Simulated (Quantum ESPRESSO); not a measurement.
## BP: band edges against volume

How do the gap and the masses of BP follow its volume? The cell was relaxed beforehand at this level; its volume lies 1.1 % under that of the starting entry.

Program: Quantum ESPRESSO 7.5. Level of theory: DFT PBEsol, scalar-relativistic, plane waves, GBRV ultrasoft pseudopotentials. Results are calculated unless marked as measured.

### Step 1. Set-up

It takes space group F-43m (No. 216, cubic). Conventional cell: a = 4.521 Å, b = 4.521 Å, c = 4.521 Å, α = 90.00°, β = 90.00°, γ = 90.00°. Nearest to B lie 4 P at 1.96 Å. Nearest to P lie 4 B at 1.96 Å. Farther neighbours are not listed.

As a file:

```cif
data_structure
_symmetry_space_group_name_H-M 'F-43m'
_symmetry_Int_Tables_number 216
_cell_length_a 4.5207
_cell_length_b 4.5207
_cell_length_c 4.5207
_cell_angle_alpha 90.000
_cell_angle_beta 90.000
_cell_angle_gamma 90.000
_cell_volume 92.39
loop_
_atom_site_label
_atom_site_type_symbol
_atom_site_symmetry_multiplicity
_atom_site_Wyckoff_symbol
_atom_site_fract_x
_atom_site_fract_y
_atom_site_fract_z
_atom_site_occupancy
B1 B 4 a 0.00000 0.00000 0.00000 1
P1 P 4 c 0.25000 0.25000 0.25000 1
```

### Step 2. Ground state

The ground state of the cell from which the strained cells are made.

Input file scf.in:

```
 &control
    calculation='scf',
    prefix='x',
    outdir='./tmp',
    pseudo_dir='./pseudo',
    tprnfor=.true.,
    tstress=.true.,
 /
 &system
    ibrav=0,
    nat=2,
    ntyp=2,
    ecutwfc=40.0,
    ecutrho=240.0,
    occupations='fixed',
    nbnd=6,
 /
 &electrons
    conv_thr=1.0d-12,
    mixing_beta=0.7,
    electron_maxstep=100,
 /
ATOMIC_SPECIES
 B      10.8100  B.upf
 P      30.9738  P.upf
CELL_PARAMETERS angstrom
     0.000000000    2.260350354    2.260350354
     2.260350354    0.000000000    2.260350354
     2.260350354    2.260350354    0.000000000
ATOMIC_POSITIONS crystal
 B      0.000000000   0.000000000   0.000000000
 P      0.750000000   0.750000000   0.750000000
K_POINTS automatic
 8 8 8 0 0 0
```

Command:

```console
> OMP_NUM_THREADS=1 mpirun -n 4 pw.x -nk 4 -in scf.in > scf.out
```

Log:

```text
Program PWSCF v.7.5

     This program is part of the open-source Quantum ESPRESSO suite
     for quantum simulation of materials; please cite
         "P. Giannozzi et al., J. Phys.:Condens. Matter 21 395502 (2009);
         "P. Giannozzi et al., J. Phys.:Condens. Matter 29 465901 (2017);
         "P. Giannozzi et al., J. Chem. Phys. 152 154105 (2020);
     in publications or presentations arising from this work. More details at

     Message from routine setup:
[...]
Total force =     0.000000     Total SCF correction =     0.000000

     Computing stress (Cartesian axis) and pressure

          total   stress  (Ry/bohr**3)                   (kbar)     P=       -0.03
[...]
-0.00000000  -0.00000017  -0.00000000           -0.00       -0.03       -0.00
  -0.00000000  -0.00000000  -0.00000017           -0.00       -0.00       -0.03

     Writing all to output data dir ./tmp/x.save/ :
     XML data file, charge density, pseudopotentials, collected wavefunctions

   JOB DONE.
[key lines of the parts left out:]
!    total energy              =     -21.90060666 Ry
convergence has been achieved in  11 iterations
```

Wall time 1.7 s (4 MPI ranks of Arm Neoverse V2, shared host); peak memory 0.08 GiB; 6.5 s of CPU time.

Numbers from this step:

- free energy: -297.9729 eV
- energy per atom: -148.9865 eV
- volume per atom: 11.55 Å³
- pressure: -0.003000 GPa
- gap on the ground-state mesh: 1.155 eV

At this level the gap is 1.16 eV on the k-mesh of the self-consistent run, which can miss the band edges.

### Step 3. Cell, V/V0 = 1

The unstrained member of the series.

scf.in: that of step 2 with these lines changed.

```diff
@@ -14,7 +14,8 @@
     ecutrho=240.0,
-    occupations='fixed',
-    nbnd=6,
+    occupations='smearing',
+    smearing='gaussian',
+    degauss=0.001,
  /
  &electrons
-    conv_thr=1.0d-12,
+    conv_thr=1.0d-10,
     mixing_beta=0.7,
```

Log:

```text
[banner, memory and clock lines left out]
Program PWSCF v.7.5

     Message from routine setup:
     using ibrav=0 with symmetry is DISCOURAGED, use correct ibrav instead

     G-vector sticks info

     bravais-lattice index     =            0
     lattice parameter (alat)  =       6.0407  a.u.
     unit-cell volume          =     155.8669 (a.u.)^3
     number of atoms/cell      =            2
     number of atomic types    =            2
[...]
Total force =     0.000000     Total SCF correction =     0.000000

     Computing stress (Cartesian axis) and pressure

          total   stress  (Ry/bohr**3)                   (kbar)     P=       -0.02
  -0.00000016   0.00000000  -0.00000000           -0.02        0.00       -0.00
   0.00000000  -0.00000016  -0.00000000            0.00       -0.02       -0.00
  -0.00000000  -0.00000000  -0.00000016           -0.00       -0.00       -0.02

     XML data file, charge density, pseudopotentials, collected wavefunctions
[key lines of the parts left out:]
!    total energy              =     -21.90060666 Ry
the Fermi energy is    10.2471 ev
convergence has been achieved in   8 iterations
```

Run time: 1.6 s. Hardware: 4 MPI ranks; peak memory 0.08 GiB; 6 s of CPU time.

The pressure is 0.00 GPa.

The run ends at a pressure of 0.00 GPa.

### Step 4. Band edges, V/V0 = 1

The curvature is taken from levels at small steps around each extremum, in 13 directions and at two step lengths.

Input file bands.in:

```
 &control
  verbosity = 'high'
    calculation='bands',
    prefix='x',
    outdir='./tmp',
    pseudo_dir='./pseudo',
 /
 &system
  nbnd = 12
    ibrav=0,
    nat=2,
    ntyp=2,
    ecutwfc=40.0,
    ecutrho=240.0,
    occupations='smearing',
    smearing='gaussian',
    degauss=0.001,
 /
 &electrons
  diago_full_acc = .true.
  diago_thr_init = 1.0d-9
    conv_thr=1.0d-10,
    mixing_beta=0.7,
    electron_maxstep=100,
 /
ATOMIC_SPECIES
 B      10.8100  B.upf
 P      30.9738  P.upf
CELL_PARAMETERS angstrom
     0.000000000    2.260350354    2.260350354
     2.260350354    0.000000000    2.260350354
     2.260350354    2.260350354    0.000000000
ATOMIC_POSITIONS crystal
 B      0.000000000   0.000000000   0.000000000
 P      0.750000000   0.750000000   0.750000000
K_POINTS crystal
 106
   0.000000000  0.416599591  0.416599591 1
   0.000000000  0.430989429  0.430989429 1
   0.014389837  0.416599591  0.430989429 1
   0.014389837  0.430989429  0.416599591 1
   0.010175152  0.426774743  0.436949894 1
  -0.010175152  0.426774743  0.416599591 1
   0.010175152  0.436949894  0.426774743 1
  -0.010175152  0.416599591  0.426774743 1
      [... 98 more points cut here ...]
```

Command:

```console
> OMP_NUM_THREADS=1 mpirun -n 4 pw.x -nk 4 -in bands.in > bands.out
```

Log:

```text
[banner, memory and clock lines left out]
Program PWSCF v.7.5

     Atomic positions and unit cell read from directory:
     ./tmp/x.save/

     Message from routine setup:
     using ibrav=0 with symmetry is DISCOURAGED, use correct ibrav instead

     G-vector sticks info

     bravais-lattice index     =            0
     lattice parameter (alat)  =       6.0407  a.u.
     unit-cell volume          =     155.8669 (a.u.)^3
     number of atoms/cell      =            2
     number of atomic types    =            2
     number of electrons       =         8.00
[...]
24.3220  25.4160  27.7724  27.8581

          k = 0.5892 0.0204-0.0000 (   669 PWs)   bands (ev):

    -2.2857   1.8511   5.3012   5.3087  10.4818  11.3974  20.6225  20.6659
    24.1760  25.2319  27.5380  28.1321

          k = 0.5892-0.0000 0.0204 (   669 PWs)   bands (ev):

    -2.2857   1.8511   5.3012   5.3087  10.4818  11.3974  20.6225  20.6659
    24.1760  25.2319  27.5380  28.1321

     [... levels at further points cut ...]
          k = 0.0088-0.0088-0.0088 (   645 PWs)   bands (ev):

    -6.2489   9.3133   9.3341   9.3341  12.7255  12.7255  12.7302  16.8730
    20.6863  21.3397  21.3397  24.9027

     XML data file, pseudopotentials, collected wavefunctions
```

Run time: 4.8 s. Hardware: 4 MPI ranks; peak memory 0.09 GiB.

Principal masses from central differences at 0.008 and 0.03 1/Å; none where several bands meet, where no mass tensor could be fitted or where the gap at the point is too small for a parabola; 0.04 and 0.08 1/Å away from Γ, extrapolated to zero step, since the plane-wave count jumps with k. Band extrema:

| band | point | k1 | k2 | k3 | valleys in the zone | degeneracy | E - E_VBM (eV) | direct gap there (eV) | m1 (m_e) | m2 (m_e) | m3 (m_e) | DOS mass of one valley (m_e) | conductivity mass (m_e) | non-parabolicity (1/eV) |
| --- | --- | --- | --- | --- | --- | --- | --- | --- | --- | --- | --- | --- | --- | --- |
| conduction | Γ-X 0.83 | 0 | 0.4166 | 0.4166 | 6 | 1 | 1.115 | 5.135 | 0.222 | 0.222 | 1.27 | 0.398 | 0.307 | - |
| valence | Γ | 0 | 0 | 0 | 1 | 3 | 0 | 3.378 | - | - | - | - | - | - |

The gap is 1.115 eV. Spin–orbit coupling, left out, would remix the top valence bands.

### Step 5. Cell, V/V0 = 0.98

The volume is imposed; shape and ions relax where symmetry leaves them free.

The cell differs from the one that the last finished run ended in (a 3.197 → 3.175 Å, b 3.197 → 3.175 Å, c 3.197 → 3.175 Å).

scf.in: that of step 3 with these lines changed.

```diff
@@ -27,5 +27,5 @@
 CELL_PARAMETERS angstrom
-     0.000000000    2.260350354    2.260350354
-     2.260350354    0.000000000    2.260350354
-     2.260350354    2.260350354    0.000000000
+     0.000000000    2.245179760    2.245179760
+     2.245179760    0.000000000    2.245179760
+     2.245179760    2.245179760    0.000000000
 ATOMIC_POSITIONS crystal
```

Command:

```console
> OMP_NUM_THREADS=1 mpirun -n 4 pw.x -nk 4 -in scf.in > scf.out
```

Log:

```text
[banner, memory and clock lines left out]
Program PWSCF v.7.5

     Message from routine setup:
     using ibrav=0 with symmetry is DISCOURAGED, use correct ibrav instead

     G-vector sticks info

     bravais-lattice index     =            0
     lattice parameter (alat)  =       6.0002  a.u.
     unit-cell volume          =     152.7496 (a.u.)^3
     number of atoms/cell      =            2
     number of atomic types    =            2
[...]
Total force =     0.000000     Total SCF correction =     0.000000

     Computing stress (Cartesian axis) and pressure

          total   stress  (Ry/bohr**3)                   (kbar)     P=       35.51
   0.00024142  -0.00000000   0.00000000           35.51       -0.00        0.00
  -0.00000000   0.00024142   0.00000000           -0.00       35.51        0.00
   0.00000000   0.00000000   0.00024142            0.00        0.00       35.51

     XML data file, charge density, pseudopotentials, collected wavefunctions
[key lines of the parts left out:]
!    total energy              =     -21.90022973 Ry
the Fermi energy is     9.6745 ev
convergence has been achieved in   8 iterations
```

Elapsed: 1.6 s, on 4 MPI ranks; peak memory 0.16 GiB; 5.8 s of CPU time.

The pressure is 3.55 GPa.

The run ends at a pressure of 3.55 GPa.

### Step 6. Band edges, V/V0 = 0.98

Input file bands.in:

```
 &control
  verbosity = 'high'
    calculation='bands',
    prefix='x',
    outdir='./tmp',
    pseudo_dir='./pseudo',
 /
 &system
  nbnd = 12
    ibrav=0,
    nat=2,
    ntyp=2,
    ecutwfc=40.0,
    ecutrho=240.0,
    occupations='smearing',
    smearing='gaussian',
    degauss=0.001,
 /
 &electrons
  diago_full_acc = .true.
  diago_thr_init = 1.0d-9
    conv_thr=1.0d-10,
    mixing_beta=0.7,
    electron_maxstep=100,
 /
ATOMIC_SPECIES
 B      10.8100  B.upf
 P      30.9738  P.upf
CELL_PARAMETERS angstrom
     0.000000000    2.245179760    2.245179760
     2.245179760    0.000000000    2.245179760
     2.245179760    2.245179760    0.000000000
ATOMIC_POSITIONS crystal
 B      0.000000000   0.000000000   0.000000000
 P      0.750000000   0.750000000   0.750000000
K_POINTS crystal
 106
   0.000000000  0.419137628  0.419137628 1
   0.000000000  0.433430887  0.433430887 1
   0.014293258  0.419137628  0.433430887 1
   0.014293258  0.433430887  0.419137628 1
   0.010106860  0.429244488  0.439351348 1
  -0.010106860  0.429244488  0.419137628 1
   0.010106860  0.439351348  0.429244488 1
  -0.010106860  0.419137628  0.429244488 1
      [... 98 more points cut here ...]
```

Command:

```console
> OMP_NUM_THREADS=1 mpirun -n 4 pw.x -nk 4 -in bands.in > bands.out
```

Log:

```text
[banner, memory and clock lines left out]
Program PWSCF v.7.5

     Atomic positions and unit cell read from directory:
     ./tmp/x.save/

     Message from routine setup:
     using ibrav=0 with symmetry is DISCOURAGED, use correct ibrav instead

     G-vector sticks info

     bravais-lattice index     =            0
     lattice parameter (alat)  =       6.0002  a.u.
     unit-cell volume          =     152.7496 (a.u.)^3
     number of atoms/cell      =            2
     number of atomic types    =            2
     number of electrons       =         8.00
[...]
24.8764  25.8402  28.3114  28.3114

          k = 0.5928 0.0202-0.0000 (   656 PWs)   bands (ev):

    -2.0726   2.0065   5.4990   5.5061  10.7317  11.6256  21.1138  21.1572
    24.7346  25.6568  28.1407  28.5861

          k = 0.5928-0.0000 0.0202 (   656 PWs)   bands (ev):

    -2.0726   2.0065   5.4990   5.5061  10.7317  11.6256  21.1138  21.1572
    24.7346  25.6568  28.1407  28.5861

     [... levels at further points cut ...]
          k = 0.0088-0.0088-0.0088 (   645 PWs)   bands (ev):

    -6.1532   9.5917   9.6124   9.6124  13.0355  13.0355  13.0404  17.4604
    21.1069  21.6753  21.6753  25.2919

     XML data file, pseudopotentials, collected wavefunctions
```

It took 4.7 s on 4 MPI ranks; peak memory 0.16 GiB.

Principal masses from central differences at 0.008 and 0.03 1/Å; none where several bands meet, where no mass tensor could be fitted or where the gap at the point is too small for a parabola; 0.04 and 0.08 1/Å away from Γ, extrapolated to zero step, since the plane-wave count jumps with k. Band extrema:

| band | point | k1 | k2 | k3 | valleys in the zone | degeneracy | E - E_VBM (eV) | direct gap there (eV) | m1 (m_e) | m2 (m_e) | m3 (m_e) | DOS mass of one valley (m_e) | conductivity mass (m_e) | non-parabolicity (1/eV) |
| --- | --- | --- | --- | --- | --- | --- | --- | --- | --- | --- | --- | --- | --- | --- |
| conduction | Γ-X 0.84 | 0 | 0.4191 | 0.4191 | 6 | 1 | 1.086 | 5.188 | 0.222 | 0.222 | 1.3 | 0.4 | 0.306 | - |
| valence | Γ | 0 | 0 | 0 | 1 | 3 | 0 | 3.41 | - | - | - | - | - | - |

The gap is 1.086 eV, -28 meV against the first member of the series.

### Step 7. Cell, V/V0 = 1.02

The cell differs from the one that the last finished run ended in (a 3.175 → 3.218 Å, b 3.175 → 3.218 Å, c 3.175 → 3.218 Å).

scf.in: that of step 5 with these lines changed.

```diff
@@ -27,5 +27,5 @@
 CELL_PARAMETERS angstrom
-     0.000000000    2.245179760    2.245179760
-     2.245179760    0.000000000    2.245179760
-     2.245179760    2.245179760    0.000000000
+     0.000000000    2.275319998    2.275319998
+     2.275319998    0.000000000    2.275319998
+     2.275319998    2.275319998    0.000000000
 ATOMIC_POSITIONS crystal
```

Command:

```console
> OMP_NUM_THREADS=1 mpirun -n 4 pw.x -nk 4 -in scf.in > scf.out
```

Log:

```text
[banner, memory and clock lines left out]
Program PWSCF v.7.5

     Message from routine setup:
     using ibrav=0 with symmetry is DISCOURAGED, use correct ibrav instead

     G-vector sticks info

     bravais-lattice index     =            0
     lattice parameter (alat)  =       6.0807  a.u.
     unit-cell volume          =     158.9842 (a.u.)^3
     number of atoms/cell      =            2
     number of atomic types    =            2
[...]
Total force =     0.000000     Total SCF correction =     0.000000

     Computing stress (Cartesian axis) and pressure

          total   stress  (Ry/bohr**3)                   (kbar)     P=      -32.32
  -0.00021970  -0.00000000   0.00000000          -32.32       -0.00        0.00
  -0.00000000  -0.00021970  -0.00000000           -0.00      -32.32       -0.00
   0.00000000  -0.00000000  -0.00021970            0.00       -0.00      -32.32

     XML data file, charge density, pseudopotentials, collected wavefunctions
[key lines of the parts left out:]
!    total energy              =     -21.90026535 Ry
the Fermi energy is     9.9425 ev
convergence has been achieved in   8 iterations
```

It took 1.6 s on 4 MPI ranks; peak memory 0.17 GiB.

The pressure is -3.23 GPa.

The run ends at a pressure of -3.23 GPa.

### Step 8. Band edges, V/V0 = 1.02

Input file bands.in:

```
 &control
  verbosity = 'high'
    calculation='bands',
    prefix='x',
    outdir='./tmp',
    pseudo_dir='./pseudo',
 /
 &system
  nbnd = 12
    ibrav=0,
    nat=2,
    ntyp=2,
    ecutwfc=40.0,
    ecutrho=240.0,
    occupations='smearing',
    smearing='gaussian',
    degauss=0.001,
 /
 &electrons
  diago_full_acc = .true.
  diago_thr_init = 1.0d-9
    conv_thr=1.0d-10,
    mixing_beta=0.7,
    electron_maxstep=100,
 /
ATOMIC_SPECIES
 B      10.8100  B.upf
 P      30.9738  P.upf
CELL_PARAMETERS angstrom
     0.000000000    2.275319998    2.275319998
     2.275319998    0.000000000    2.275319998
     2.275319998    2.275319998    0.000000000
ATOMIC_POSITIONS crystal
 B      0.000000000   0.000000000   0.000000000
 P      0.750000000   0.750000000   0.750000000
K_POINTS crystal
 106
   0.000000000  0.414994836  0.414994836 1
   0.000000000  0.429479973  0.429479973 1
   0.014485137  0.414994836  0.429479973 1
   0.014485137  0.429479973  0.414994836 1
   0.010242539  0.425237374  0.435479913 1
  -0.010242539  0.425237374  0.414994836 1
   0.010242539  0.435479913  0.425237374 1
  -0.010242539  0.414994836  0.425237374 1
      [... 98 more points cut here ...]
```

Command:

```console
> OMP_NUM_THREADS=1 mpirun -n 4 pw.x -nk 4 -in bands.in > bands.out
```

Log:

```text
[banner, memory and clock lines left out]
Program PWSCF v.7.5

     Atomic positions and unit cell read from directory:
     ./tmp/x.save/

     Message from routine setup:
     using ibrav=0 with symmetry is DISCOURAGED, use correct ibrav instead

     G-vector sticks info

     bravais-lattice index     =            0
     lattice parameter (alat)  =       6.0807  a.u.
     unit-cell volume          =     158.9842 (a.u.)^3
     number of atoms/cell      =            2
     number of atomic types    =            2
     number of electrons       =         8.00
[...]
23.7929  25.0165  27.1530  27.4077

          k = 0.5869 0.0205-0.0000 (   676 PWs)   bands (ev):

    -2.4763   1.6823   5.1075   5.1152  10.2399  11.1685  20.1624  20.2056
    23.6435  24.8322  26.9481  27.6803

          k = 0.5869-0.0000 0.0205 (   676 PWs)   bands (ev):

    -2.4763   1.6823   5.1075   5.1152  10.2399  11.1685  20.1624  20.2056
    23.6435  24.8322  26.9481  27.6803

     [... levels at further points cut ...]
          k = 0.0089-0.0089-0.0089 (   667 PWs)   bands (ev):

    -6.3409   9.0442   9.0651   9.0651  12.4270  12.4270  12.4316  16.3048
    20.2816  21.0154  21.0154  24.5266

     XML data file, pseudopotentials, collected wavefunctions
```

The job ended after 4.7 s (4 MPI ranks; peak memory 0.17 GiB).

Principal masses from central differences at 0.008 and 0.03 1/Å; none where several bands meet, where no mass tensor could be fitted or where the gap at the point is too small for a parabola; 0.04 and 0.08 1/Å away from Γ, extrapolated to zero step, since the plane-wave count jumps with k. Band extrema:

| band | point | k1 | k2 | k3 | valleys in the zone | degeneracy | E - E_VBM (eV) | direct gap there (eV) | m1 (m_e) | m2 (m_e) | m3 (m_e) | DOS mass of one valley (m_e) | conductivity mass (m_e) | non-parabolicity (1/eV) |
| --- | --- | --- | --- | --- | --- | --- | --- | --- | --- | --- | --- | --- | --- | --- |
| conduction | Γ-X 0.83 | 0 | 0.415 | 0.415 | 6 | 1 | 1.142 | 5.087 | 0.223 | 0.223 | 1.24 | 0.395 | 0.307 | - |
| valence | Γ | 0 | 0 | 0 | 1 | 3 | 0 | 3.349 | - | - | - | - | - | - |

The gap is 1.142 eV, +27 meV against the first member of the series.

### Step 9. Cell, V/V0 = 0.96

The cell differs from the one that the last finished run ended in (a 3.218 → 3.153 Å, b 3.218 → 3.153 Å, c 3.218 → 3.153 Å).

scf.in: that of step 7 with these lines changed.

```diff
@@ -27,5 +27,5 @@
 CELL_PARAMETERS angstrom
-     0.000000000    2.275319998    2.275319998
-     2.275319998    0.000000000    2.275319998
-     2.275319998    2.275319998    0.000000000
+     0.000000000    2.229801334    2.229801334
+     2.229801334    0.000000000    2.229801334
+     2.229801334    2.229801334    0.000000000
 ATOMIC_POSITIONS crystal
```

Command:

```console
> OMP_NUM_THREADS=1 mpirun -n 4 pw.x -nk 4 -in scf.in > scf.out
```

Log:

```text
[banner, memory and clock lines left out]
Program PWSCF v.7.5

     Message from routine setup:
     using ibrav=0 with symmetry is DISCOURAGED, use correct ibrav instead

     G-vector sticks info

     bravais-lattice index     =            0
     lattice parameter (alat)  =       5.9591  a.u.
     unit-cell volume          =     149.6322 (a.u.)^3
     number of atoms/cell      =            2
     number of atomic types    =            2
[...]
Total force =     0.000000     Total SCF correction =     0.000000

     Computing stress (Cartesian axis) and pressure

          total   stress  (Ry/bohr**3)                   (kbar)     P=       74.61
   0.00050717   0.00000000   0.00000000           74.61        0.00        0.00
   0.00000000   0.00050717   0.00000000            0.00       74.61        0.00
   0.00000000  -0.00000000   0.00050717            0.00       -0.00       74.61

     XML data file, charge density, pseudopotentials, collected wavefunctions
[key lines of the parts left out:]
!    total energy              =     -21.89906160 Ry
the Fermi energy is     9.9875 ev
convergence has been achieved in   8 iterations
```

Elapsed: 1.6 s, on 4 MPI ranks; peak memory 0.17 GiB; 5.9 s of CPU time.

The pressure is 7.46 GPa.

The run ends at a pressure of 7.46 GPa.

(Continued in part 2 of 3.)

[Launcher and loader lines and one remark on files are left out of these logs.]

[Logs are printed without paths, hosts, clocks, repeated set-up lines and the standing remarks that a program may print on its own settings, such as how far it seeks lower states.]

[Hosts, paths, dates, database ids (printed as entryN), source tags and the programs' standing remarks are cut or masked in the printed files.]
